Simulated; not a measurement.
# AcCl3 (P6_3/m): the host for defect calculations, part 2 of 2

Aim: the runs on the perfect crystal AcCl3 (P6_3/m) that a defect calculation needs first.

Plane-wave PAW DFT, PBEsol; single point of the host's primitive cell on a dense mesh (the session's first sound run).

So far: Set-up; Primitive cell on a dense mesh; Self-consistent run; Defect free supercell relaxed from its symmetric sites.

## 5. Defect free supercell relaxed from displaced atoms

This step: plane-wave PAW DFT, PBEsol; relaxation of the defect-free supercell from random displacements, a test of the host's stability.

The input, pristine.rattled/input.yaml:

```yaml
crystal:
  lattice:
    - [11.405467051, 6.5849495292, 0.0]
    - [-11.4054671004, 6.5849494436, 0.0]
    - [0.0, 0.0, 8.9940462931]
  atoms:
    - { symbol: Ac, position: [0.0, 0.3333333333, 0.375] }
    - { symbol: Ac, position: [0.3333333333, 0.0, 0.375] }
    - { symbol: Ac, position: [0.6666666667, 0.6666666666, 0.375] }
    - { symbol: Ac, position: [0.0, 0.6666666667, 0.125] }
    - { symbol: Ac, position: [0.3333333333, 0.3333333334, 0.125] }
    - { symbol: Ac, position: [0.6666666667, 0.0, 0.125] }
    - { symbol: Cl, position: [0.1024452567, 0.5943464786, 0.375] }
    - { symbol: Cl, position: [0.4357785901, 0.2610131452, 0.375] }
    - { symbol: Cl, position: [0.7691119234, 0.9276798119, 0.375] }
    - { symbol: Cl, position: [0.1747654448, 0.4357785901, 0.125] }
    - { symbol: Cl, position: [0.5080987782, 0.1024452567, 0.125] }
    - { symbol: Cl, position: [0.8414321115, 0.7691119234, 0.125] }
    - { symbol: Cl, position: [0.2308880766, 0.0723201881, 0.125] }
    - { symbol: Cl, position: [0.5642214099, 0.7389868548, 0.125] }
    - { symbol: Cl, position: [0.8975547433, 0.4056535214, 0.125] }
    - { symbol: Cl, position: [0.1585678885, 0.2308880766, 0.375] }
    - { symbol: Cl, position: [0.4919012218, 0.8975547433, 0.375] }
    - { symbol: Cl, position: [0.8252345552, 0.5642214099, 0.375] }
    - { symbol: Cl, position: [0.0723201881, 0.8414321115, 0.375] }
    - { symbol: Cl, position: [0.4056535214, 0.5080987782, 0.375] }
    - { symbol: Cl, position: [0.7389868548, 0.1747654448, 0.375] }
    - { symbol: Cl, position: [0.2610131452, 0.8252345552, 0.125] }
    - { symbol: Cl, position: [0.5943464786, 0.4919012218, 0.125] }
    - { symbol: Cl, position: [0.9276798119, 0.1585678885, 0.125] }
    - { symbol: Ac, position: [0.0, 0.3333333333, 0.875] }
    - { symbol: Ac, position: [0.3333333333, 0.0, 0.875] }
    - { symbol: Ac, position: [0.6666666667, 0.6666666666, 0.875] }
    - { symbol: Ac, position: [0.0, 0.6666666667, 0.625] }
    - { symbol: Ac, position: [0.3333333333, 0.3333333334, 0.625] }
    - { symbol: Ac, position: [0.6666666667, 0.0, 0.625] }
    - { symbol: Cl, position: [0.1024452567, 0.5943464786, 0.875] }
    - { symbol: Cl, position: [0.4357785901, 0.2610131452, 0.875] }
    - { symbol: Cl, position: [0.7691119234, 0.9276798119, 0.875] }
    - { symbol: Cl, position: [0.1747654448, 0.4357785901, 0.625] }
    - { symbol: Cl, position: [0.5080987782, 0.1024452567, 0.625] }
    - { symbol: Cl, position: [0.8414321115, 0.7691119234, 0.625] }
    - { symbol: Cl, position: [0.2308880766, 0.0723201881, 0.625] }
    - { symbol: Cl, position: [0.5642214099, 0.7389868548, 0.625] }
    - { symbol: Cl, position: [0.8975547433, 0.4056535214, 0.625] }
    - { symbol: Cl, position: [0.1585678885, 0.2308880766, 0.875] }
    - { symbol: Cl, position: [0.4919012218, 0.8975547433, 0.875] }
    - { symbol: Cl, position: [0.8252345552, 0.5642214099, 0.875] }
    - { symbol: Cl, position: [0.0723201881, 0.8414321115, 0.875] }
    - { symbol: Cl, position: [0.4056535214, 0.5080987782, 0.875] }
    - { symbol: Cl, position: [0.7389868548, 0.1747654448, 0.875] }
    - { symbol: Cl, position: [0.2610131452, 0.8252345552, 0.625] }
    - { symbol: Cl, position: [0.5943464786, 0.4919012218, 0.625] }
    - { symbol: Cl, position: [0.9276798119, 0.1585678885, 0.625] }
basis:
  ecutwfc: 420
  xc_grid: 2
hamiltonian:
  xc: pbesol
kpoints:
  mp_grid: { grid: [1, 1, 1], shift: [0.25, 0.25, 0.25] }
scf:
  occupations: { method: fermi_dirac, width: 0.01 }
  max_iter: 80
output:
  forces: true
relax:
  f_tol: 0.01
  max_steps: 120
  random_displacement: { amplitude: 0.08, seed: 761 }
checkpoint:
  write: "../pristine.rattled.run"
  compress: false
  write_wavefunctions: false
  write_every: 100000
```

On the command line:

```console
$ dft run input.yaml --threads 4 --pin off --max-ram 7536MiB --backend cpu --events-out ev --progress --plain --runs-dir out
```

Numbers of over 12 decimals in the logs are rounded to 6 here.

Log:

```text
[...]
Crystal: 48 atoms, lattice volume = 1350.985 Å³
Basis set: ecut = 420 eV, 26359 PW (Γ), exchange–correlation on 200×200×144 points (8 copies of the dense FFT grid, shifted against one another)
Bands: 303, of which v1, the nominal top of the filled ones, is band 252 counted from 1 (251 counted from 0)
Symmetry: 1 space group operations
k-points: 1
[...]
SCF iter   1: F=—  HF=-228662.874388 eV  |F-HF|=—  |Δ(HF+E_count)|=         —  Δρ=7.33e-2  dr2=2.03e2  ethr=3.10e-3  ⟨swp⟩=18.0  Hψ=2254  notcnv=0
[...]
SCF iter  10: F=-228609.039211 eV  HF=-228609.039211 eV  |F-HF|=9.39e-8  |Δ(HF+E_count)|=   3.10e-6  Δρ=1.21e-6  dr2=2.22e-8  ethr=9.19e-11  ⟨swp⟩=2.0  Hψ=746  notcnv=0
SCF 1 converged in 10 iterations: F = -228609.039211 eV  dr2 = 2.22e-8
[...]
relax step   1: F+E_penalty+E_count = -228609.03921143 eV  Δ(F+E_penalty+E_count) = +0.000e0 eV  max|allowed force component| = 8.610e-1 eV/Å  Δτ_max = 0.0000 Å  (10 SCF iters, dr2 threshold 2.50e-6 eV, accepted)
[... the SCF cycles and remarks between the steps are left out from here to the last step ...]
relax step   2: F+E_penalty+E_count = -228609.27455247 eV  Δ(F+E_penalty+E_count) = -2.353e-1 eV  max|allowed force component| = 1.224e0 eV/Å  Δτ_max = 0.1974 Å  (7 SCF iters, dr2 threshold 4.63e-5 eV, accepted)
relax step   3: F+E_penalty+E_count = -228609.83458730 eV  Δ(F+E_penalty+E_count) = -5.600e-1 eV  max|allowed force component| = 1.959e-2 eV/Å  Δτ_max = 0.1199 Å  (7 SCF iters, dr2 threshold 9.37e-5 eV, accepted)
relax step   4: F+E_penalty+E_count = -228609.83458733 eV  Δ(F+E_penalty+E_count) = -3.452e-8 eV  max|allowed force component| = 1.960e-2 eV/Å  Δτ_max = 0.0000 Å  (2 SCF iters, accepted)
SCF iter   1: F=—  HF=-228609.835694 eV  |F-HF|=—  |Δ(HF+E_count)|=         —  Δρ=2.86e-4  dr2=1.61e-3  ethr=1.21e-5  ⟨swp⟩=4.0  Hψ=436  notcnv=0  defer=45
[...]
SCF iter   5: F=-228609.835553 eV  HF=-228609.835552 eV  |F-HF|=7.54e-7  |Δ(HF+E_count)|=   5.26e-6  Δρ=1.46e-6  dr2=3.09e-8  ethr=1.98e-11  ⟨swp⟩=5.0  Hψ=1071  notcnv=0
SCF 5 converged in 5 iterations: F = -228609.835553 eV  dr2 = 3.09e-8
relax step   5: F+E_penalty+E_count = -228609.83555316 eV  Δ(F+E_penalty+E_count) = -9.658e-4 eV  max|allowed force component| = 1.790e-3 eV/Å  Δτ_max = 0.0074 Å  (5 SCF iters, accepted)
SCF converged after 5 iterations
Free energy (F): -228609.835553 eV
[...]
Internal energy: -228609.835553 eV  (E = F + TS)
E sigma→0 (E₀):  -228609.835553 eV
Fermi energy:    7.466096 eV
[...]
--- Forces (eV/Å), atoms counted from 1 ---
  atom   1  Ac    -0.00007964    -0.00028173     0.00032558
  atom   2  Ac     0.00001837    -0.00123289     0.00048823
  atom   3  Ac     0.00034697    -0.00179025     0.00001112
  atom   4  Ac     0.00060081     0.00123794    -0.00013445
  atom   5  Ac     0.00012571     0.00119965     0.00000980
  atom   6  Ac    -0.00004655     0.00079112    -0.00019734
  atom   7  Cl    -0.00029088     0.00002478     0.00003670
  atom   8  Cl     0.00015651     0.00048348    -0.00016705
  atom   9  Cl     0.00013691    -0.00001200    -0.00015284
  atom  10  Cl    -0.00029970     0.00050414    -0.00013005
  atom  11  Cl     0.00028361    -0.00007122    -0.00062156
  atom  12  Cl     0.00020200     0.00004685     0.00028642
  atom  13  Cl    -0.00009402    -0.00025643    -0.00004934
  atom  14  Cl     0.00011140    -0.00014847    -0.00038262
  atom  15  Cl    -0.00035131     0.00010526    -0.00012391
  atom  16  Cl     0.00019009    -0.00071031     0.00029975
  atom  17  Cl    -0.00010095    -0.00056342     0.00005389
  atom  18  Cl    -0.00044418    -0.00041255     0.00015592
  atom  19  Cl    -0.00002629     0.00021136    -0.00018454
  atom  20  Cl    -0.00038918    -0.00012697     0.00027825
  atom  21  Cl    -0.00015231     0.00004442     0.00026231
  atom  22  Cl     0.00007540    -0.00020501    -0.00005787
  atom  23  Cl     0.00029627     0.00021908     0.00015999
  atom  24  Cl    -0.00011080     0.00052142     0.00003992
  atom  25  Ac    -0.00009958    -0.00020313    -0.00006181
  atom  26  Ac     0.00006864    -0.00117835    -0.00034099
  atom  27  Ac    -0.00006896    -0.00051560     0.00033321
  atom  28  Ac     0.00003043     0.00081635    -0.00014189
  atom  29  Ac    -0.00063749     0.00134899     0.00009814
  atom  30  Ac    -0.00008575     0.00111833     0.00000332
  atom  31  Cl     0.00000050     0.00054936     0.00024523
  atom  32  Cl     0.00035141     0.00034065     0.00060186
  atom  33  Cl     0.00037566     0.00060990     0.00005975
  atom  34  Cl    -0.00017249     0.00059933    -0.00029518
  atom  35  Cl     0.00005885    -0.00024681     0.00012762
  atom  36  Cl    -0.00009689     0.00059924    -0.00022879
  atom  37  Cl     0.00024404    -0.00044174    -0.00034929
  atom  38  Cl    -0.00006235    -0.00068589     0.00029929
  atom  39  Cl    -0.00007035    -0.00064273    -0.00021307
  atom  40  Cl    -0.00007527    -0.00057846     0.00018793
  atom  41  Cl    -0.00038453    -0.00061242     0.00006915
  atom  42  Cl     0.00016105    -0.00029079     0.00006206
  atom  43  Cl     0.00056879    -0.00032010     0.00023061
  atom  44  Cl     0.00040067     0.00002214     0.00011950
  atom  45  Cl    -0.00034990    -0.00014037     0.00010284
  atom  46  Cl    -0.00023555     0.00048491    -0.00020866
  atom  47  Cl     0.00034809    -0.00028254    -0.00030554
  atom  48  Cl    -0.00041558     0.00005315    -0.00060848
  max |Σ_I F_I| component: 1.83e-5 eV/Å
--- Relaxed structure (5 steps of the walk, 5 accepted, 0 SCFs on fresh bases) ---
  F+E_penalty+E_count = -228609.83555316 eV   max|allowed force component| = 1.790e-3 eV/Å
  atoms:
    - { symbol: Ac, position: [-7.490320712733034e-6, 0.333811, 0.375264] }
    - { symbol: Ac, position: [0.333343, 0.000508, 0.375266] }
    - { symbol: Ac, position: [0.666701, 0.667197, 0.375253] }
    - { symbol: Ac, position: [6.285991030696714e-6, 0.667170, 0.125274] }
    - { symbol: Ac, position: [0.333351, 0.333847, 0.125264] }
    - { symbol: Ac, position: [0.666681, 0.000506, 0.125285] }
    - { symbol: Cl, position: [0.102469, 0.594851, 0.375278] }
    - { symbol: Cl, position: [0.435793, 0.261528, 0.375286] }
    - { symbol: Cl, position: [0.769153, 0.928216, 0.375293] }
    - { symbol: Cl, position: [0.174761, 0.436267, 0.125259] }
    - { symbol: Cl, position: [0.508123, 0.102986, 0.125280] }
    - { symbol: Cl, position: [0.841448, 0.769642, 0.125228] }
    - { symbol: Cl, position: [0.230898, 0.072821, 0.125254] }
    - { symbol: Cl, position: [0.564216, 0.739484, 0.125277] }
    - { symbol: Cl, position: [0.897548, 0.406125, 0.125260] }
    - { symbol: Cl, position: [0.158587, 0.231390, 0.375267] }
    - { symbol: Cl, position: [0.491919, 0.898061, 0.375287] }
    - { symbol: Cl, position: [0.825255, 0.564716, 0.375277] }
    - { symbol: Cl, position: [0.072318, 0.841911, 0.375292] }
    - { symbol: Cl, position: [0.405673, 0.508586, 0.375266] }
    - { symbol: Cl, position: [0.738988, 0.175250, 0.375282] }
    - { symbol: Cl, position: [0.261039, 0.825771, 0.125259] }
    - { symbol: Cl, position: [0.594365, 0.492434, 0.125243] }
    - { symbol: Cl, position: [0.927692, 0.159057, 0.125257] }
    - { symbol: Ac, position: [-5.799337771894564e-6, 0.333808, 0.875271] }
    - { symbol: Ac, position: [0.333353, 0.000518, 0.875272] }
    - { symbol: Ac, position: [0.666650, 0.667160, 0.875253] }
    - { symbol: Ac, position: [2.677449030852319e-5, 0.667174, 0.625285] }
    - { symbol: Ac, position: [0.333350, 0.333838, 0.625262] }
    - { symbol: Ac, position: [0.666681, 0.000509, 0.625278] }
    - { symbol: Cl, position: [0.102449, 0.594843, 0.875295] }
    - { symbol: Cl, position: [0.435804, 0.261544, 0.875262] }
    - { symbol: Cl, position: [0.769102, 0.928178, 0.875286] }
    - { symbol: Cl, position: [0.174759, 0.436263, 0.625259] }
    - { symbol: Cl, position: [0.508125, 0.102981, 0.625251] }
    - { symbol: Cl, position: [0.841441, 0.769615, 0.625268] }
    - { symbol: Cl, position: [0.230893, 0.072818, 0.625263] }
    - { symbol: Cl, position: [0.564234, 0.739496, 0.625221] }
    - { symbol: Cl, position: [0.897568, 0.406146, 0.625262] }
    - { symbol: Cl, position: [0.158589, 0.231381, 0.875280] }
    - { symbol: Cl, position: [0.491921, 0.898061, 0.875290] }
    - { symbol: Cl, position: [0.825243, 0.564722, 0.875285] }
    - { symbol: Cl, position: [0.072327, 0.841934, 0.875276] }
    - { symbol: Cl, position: [0.405633, 0.508597, 0.875265] }
    - { symbol: Cl, position: [0.738988, 0.175246, 0.875283] }
    - { symbol: Cl, position: [0.261042, 0.825755, 0.625274] }
    - { symbol: Cl, position: [0.594370, 0.492444, 0.625257] }
    - { symbol: Cl, position: [0.927705, 0.159065, 0.625282] }
```

Elapsed: 80 s, on 4 threads of Arm Neoverse V2, shared host; peak memory 3.4 GiB; 5.1 min of CPU time.

The steps of the relaxation:

| step | energy less that of the first step (eV) | largest force component (eV/Å) |
| --- | --- | --- |
| 1 | 0.0000 | 0.8610 |
| 2 | -0.2353 | 1.2243 |
| 3 | -0.7954 | 0.0196 |
| 4 | -0.7954 | 0.0196 |
| 5 | -0.7963 | 0.0018 |

The relaxation ends 17 meV an atom lower than the displaced start, with a largest force component of 0.0018 eV/Å.

## 6. Summary of results

| Item | Value |
| --- | --- |
| supercell relaxed in its symmetry less the displaced and relaxed one | 0.000 eV |
| energy an atom at one point at (¼, ¼, ¼) less that on the dense mesh | 0.000 eV |

**Reading.** Step 5: The energy fell by 0.796 eV from the randomly displaced start; the atoms end within 0.005 Å of the sites as typed, once the mean shift is taken out. The displaced cell ends within 0.01 eV of the symmetric one relaxed in its symmetry, so no lower structure shows in this supercell. All at zero temperature.

[Logs are printed without paths, hosts, clocks, repeated set-up lines and the standing remarks that a program may print on its own settings, such as how far it seeks lower states.]

[Hosts, paths, dates, database ids (printed as entryN), source tags and the programs' standing remarks are cut or masked in the printed files.]

[Runs of the host that timed out are not shown.]

[For some hosts the program warned that the k-mesh of the response run may be too coarse for force constants and the static dielectric constant; such warnings are not always shown.]
